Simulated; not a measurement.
# Glassy 68GeO2-29SrO-3Gd2O3 (mol %): a series in density

How do energy, pressure, forces, levels, charges and cost follow the density?

Computed with an electronic-structure code: Kohn-Sham DFT, LDA, PAW (set soft_2). Every run is a single point, with the atoms held where the recipe put them (cutoff of the plane-wave runs 420 eV, fermi-dirac smearing of 0.025 eV, spin polarised).

First member: 105 atoms (26 Ge, 11 Sr, 2 Gd, 66 O) placed at random at 3.81 g/cm³, melted at 4000 K for 10 ps at fixed volume with the Morse and Coulomb pair potential with partial charges (Pedone, Malavasi, Menziani, Cormack and Segre, J. Phys. Chem. B 110, 11780 (2006)). Quenched from 4000 K to 300 K at 20 K/ps and fixed volume, held 5 ps, then minimised at fixed cell.

Last member: 105 atoms (26 Ge, 11 Sr, 2 Gd, 66 O) placed at random at 5.08 g/cm³, melted at 4000 K for 10 ps at fixed volume with the Morse and Coulomb pair potential with partial charges (Pedone, Malavasi, Menziani, Cormack and Segre, J. Phys. Chem. B 110, 11780 (2006)). Quenched from 4000 K to 300 K at 20 K/ps and fixed volume, held 5 ps, then minimised at fixed cell.

The members:

| density (g/cm³) | reduced formula | atoms | valence electrons | k-mesh | basis | density (g/cm³) |
| --- | --- | --- | --- | --- | --- | --- |
| 3.808 | Sr11Gd2Ge26O66 | 105 | 906 | 1×1×1 | plane waves | 3.81 |
| 4.019 | Sr11Gd2Ge26O66 | 105 | 906 | 1×1×1 | plane waves | 4.02 |
| 4.231 | Sr11Gd2Ge26O66 | 105 | 906 | 1×1×1 | plane waves | 4.23 |
| 4.485 | Sr11Gd2Ge26O66 | 105 | 906 | 1×1×1 | plane waves | 4.49 |
| 4.739 | Sr11Gd2Ge26O66 | 105 | 906 | 1×1×1 | plane waves | 4.74 |
| 5.077 | Sr11Gd2Ge26O66 | 105 | 906 | 1×1×1 | plane waves | 5.08 |

Each cell is one sample from a classical run, so sample-to-sample scatter enters every column.

The input of the first member, without its atom lines; other members have their own cell and atoms, and may differ in mesh, basis and outputs:

```yaml
crystal:
  lattice:
    - [12.2568, 0.0, 0.0]
    - [0.0, 12.2568, 0.0]
    - [0.0, 0.0, 12.2568]
  atoms:
    [... 105 lines ...]
magnetization:
  spin_polarized: true
kpoints:
  mp_grid: { grid: [1, 1, 1] }
hamiltonian:
  xc: lda
scf:
  occupations: { method: fermi_dirac, width: 0.025 }
output:
  forces: true
  stress: true
  populations: true
  dos:
    method: { smearing: { sigma: 0.08 } }
    de: 0.1
    projected: { site_lists: { Gd: [Gd], Ge: [Ge], O: [O], Sr: [Sr] } }
  eigenvalues: true
  write_density: true
  write_potential: true
  volumetric_format: npy
```

Results; charges are mean Löwdin charges in e:

| density (g/cm³) | energy less the first member's (meV/atom) | pressure (GPa) | r.m.s. force (eV/Å) | gap (eV) | moment (μB) | q(Gd) | q(Ge) | q(O) |
| --- | --- | --- | --- | --- | --- | --- | --- | --- |
| 3.808 | 0.0 | -2.96 | 0.843 | 1.63 | 14 | +1.07 | +1.51 | -0.83 |
| 4.019 | -9.4 | -2.78 | 0.919 | 1.21 | -1.2e-11 | +1.07 | +1.51 | -0.82 |
| 4.231 | -33.9 | -1.99 | 0.810 | 1.68 | 0 | +0.98 | +1.49 | -0.82 |
| 4.485 | -66.0 | -1.10 | 0.889 | 1.77 | -14 | +1.04 | +1.49 | -0.82 |
| 4.739 | -99.6 | -2.15 | 0.898 | 1.97 | 0 | +1.03 | +1.46 | -0.81 |
| 5.077 | -98.0 | 1.49 | 0.830 | 2.18 | 0 | +0.89 | +1.47 | -0.81 |

The gap is that between the highest filled and lowest empty Kohn-Sham level on the run's k-points; tail or defect levels can set it. Atoms aren't relaxed at this level, so pressure against density here is no equation of state. The projection misses up to 0.060 e an atom, so the charges add up to more than the cell's charge.

Bonds in each cell, which the recipe sets and DFT didn't move; cutoffs follow each cell's own g(r) within set bounds (mean length in Å, and neighbours of the second kind about the first):

| density (g/cm³) | Ge-O length | Ge-O count | O-Sr length | O-Sr count |
| --- | --- | --- | --- | --- |
| 3.808 | 1.729 | 4.04 | 2.660 | 0.76 |
| 4.019 | 1.740 | 4.12 | 2.664 | 0.88 |
| 4.231 | 1.747 | 4.19 | 2.681 | 0.91 |
| 4.485 | 1.754 | 4.23 | 2.674 | 1.01 |
| 4.739 | 1.796 | 4.62 | 2.738 | 1.17 |
| 5.077 | 1.768 | 4.38 | 2.694 | 1.30 |

Cost on 8 threads of Arm Neoverse V2, shared host:

| density (g/cm³) | atoms | basis | k-mesh | SCF cycles | time | host memory (GiB) |
| --- | --- | --- | --- | --- | --- | --- |
| 3.808 | 105 | plane waves | 1×1×1 | 72 | 3.2 min | 4.9 |
| 4.019 | 105 | plane waves | 1×1×1 | 30 | 91 s | 4.6 |
| 4.231 | 105 | plane waves | 1×1×1 | 51 | 2 min | 4.4 |
| 4.485 | 105 | plane waves | 1×1×1 | 65 | 2.7 min | 4.3 |
| 4.739 | 105 | plane waves | 1×1×1 | 37 | 90 s | 4.1 |
| 5.077 | 105 | plane waves | 1×1×1 | 33 | 79 s | 3.8 |

Times include the outputs that each run asked for, on hosts shared with other jobs.

What the series shows: The energy against the first member is lowest at 4.74 g/cm³ (-99.6 meV/atom) and highest at 3.81 g/cm³ (0.0 meV/atom), falling overall but not at every step; each member is a single configuration. The gap is lowest at 4.02 g/cm³ (1.21 eV) and highest at 5.08 g/cm³ (2.18 eV), rising overall but not at every step; in single samples it varies with the configuration. In the cells as made, the count of O about Ge is lowest at 3.81 g/cm³ (4.04) and highest at 4.74 g/cm³ (4.62), rising overall but not at every step. The mean charge on Gd lies between +0.89 and +1.07 e, with no steady trend. The pressure is lowest at 3.81 g/cm³ (-3 GPa) and highest at 5.08 g/cm³ (1.5 GPa), rising overall but not at every step. The total moment per seeded atom runs from 0.00 to 7.00 μB, so the members don't all hold the same magnetic state, and the energies compare unlike states.

**Limits.** No spin–orbit coupling is included, so levels derived from the heavy atoms are approximate. Without a Hubbard term or exact exchange, open shells on Gd are likely too delocalised. The quench rate of 20 K/ps is many orders above laboratory rates, so the cell is likely richer in defects and strain than a real sample. The network of bonds at the start is that of the classical potential that made the cell, and needn't be the one that DFT or experiment would give. The program left the stability of some magnetic solutions unchecked, or ended on moments of another size or direction than seeded. The cells aren't relaxed by DFT, which could reorder their energies. The starting order of the moments was set by the recipe and needn't be the real material's.

[Logs are printed without paths, hosts, clocks, repeated set-up lines and the standing remarks that a program may print on its own settings, such as how far it seeks lower states.]

[Hosts, paths, dates, database ids (printed as entryN), source tags and the programs' standing remarks are cut or masked in the printed files.]
